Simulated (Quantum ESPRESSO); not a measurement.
Records of electronic-structure calculations.

```cif
data_ca2si
_symmetry_space_group_name_H-M 'Fm-3m'
_symmetry_Int_Tables_number 225
_cell_length_a 7.0013
_cell_length_b 7.0013
_cell_length_c 7.0013
_cell_angle_alpha 90.000
_cell_angle_beta 90.000
_cell_angle_gamma 90.000
_cell_volume 343.20
loop_
_atom_site_label
_atom_site_type_symbol
_atom_site_symmetry_multiplicity
_atom_site_Wyckoff_symbol
_atom_site_fract_x
_atom_site_fract_y
_atom_site_fract_z
_atom_site_occupancy
Ca1 Ca 8 c 0.25000 0.25000 0.75000 1
Si1 Si 4 a 0.00000 0.00000 0.00000 1
_calc_subject 'Ca2Si (Fm-3m): zone-centre phonons'
_calc_method 'DFT LDA, scalar-relativistic, plane waves, JTH PAW pseudopotentials'
_calc_program 'Quantum ESPRESSO 7.5'
_calc_settings_of_one_run 'cutoff 50 Ry, 8×8×8 k-mesh, fixed occupations, response threshold 1.00e-18, field response on, q point (0, 0, 0)'
_calc_notes 'The field response is not converged in its k mesh. ε∞, the Born charges and what follows from them are probably not converged in the k mesh. These are harmonic frequencies at zero temperature: anharmonic shifts and linewidths and thermal expansion are left out. The structure comes from a database and need not be the phase that is stable at ambient conditions.'
_calc_space_group_after_relaxation 'Fm-3m'
_calc_volume_per_atom '28.6 Å³'
_calc_gap_on_the_k_mesh '0.403 eV'
_calc_highest_optical_zone_centre_mode_no_lo_to_term '228.6 cm⁻¹'
_calc_lowest_optical_zone_centre_mode '195.4 cm⁻¹'
_calc_highest_mode_moved_by_the_lo_to_term_probably_not_converged_in_the_k_mesh '283.8 cm⁻¹'
_calc_mean_high_frequency_dielectric_constant_probably_not_converged_in_the_k_mesh '15.2'
_calc_largest_born_charge_in_size_third_of_the_trace_probably_not_converged_in_the_k_mesh '3.96 e'
_calc_mean_static_dielectric_constant_probably_not_converged_in_the_k_mesh '23.5'
_calc_imaginary_optical_modes_at_the_zone_centre_no_q_mesh_in_this_session 'none'
```

Wall times in the study that this comes from, which may hold more runs than are used here (LDA, Ca2Si, 3 atoms), on shared hosts:

| program | run | k-mesh | cutoff | hardware | runs | wall time |
| --- | --- | --- | --- | --- | --- | --- |
| Quantum ESPRESSO's pw.x | SCF | 4×4×4 | 50 Ry | 4 MPI ranks of Arm Neoverse V1 | 1 | 6.3 s |
| Quantum ESPRESSO's pw.x | cell relaxation | 8×8×8 | 60 Ry | 4 MPI ranks of Arm Neoverse V1 | 1 | 2.5 min |
| Quantum ESPRESSO's pw.x | SCF | 8×8×8 | 50 Ry | 4 MPI ranks of Arm Neoverse V1 | 5 | 26 to 29 s each |
| Quantum ESPRESSO's ph.x | phonons by linear response | 8×8×8 | 50 Ry | 4 MPI ranks of Arm Neoverse V1 | 5 | 7.7 to 8 min each |
| Quantum ESPRESSO's dynmat.x | zone-centre modes, IR and Raman | 8×8×8 | 50 Ry | 1 thread of Arm Neoverse V1 | 2 | 0.46 s each |

Each time is that of one step. Some steps read the files of earlier runs, which need not all be listed here.

[Host names and launcher messages were left out of these logs when they were recorded.]

[Logs are printed without paths, hosts, clocks, repeated set-up lines and the standing remarks that a program may print on its own settings, such as how far it seeks lower states.]

[Hosts, paths, dates, database ids (printed as entryN), source tags and the programs' standing remarks are cut or masked in the printed files.]
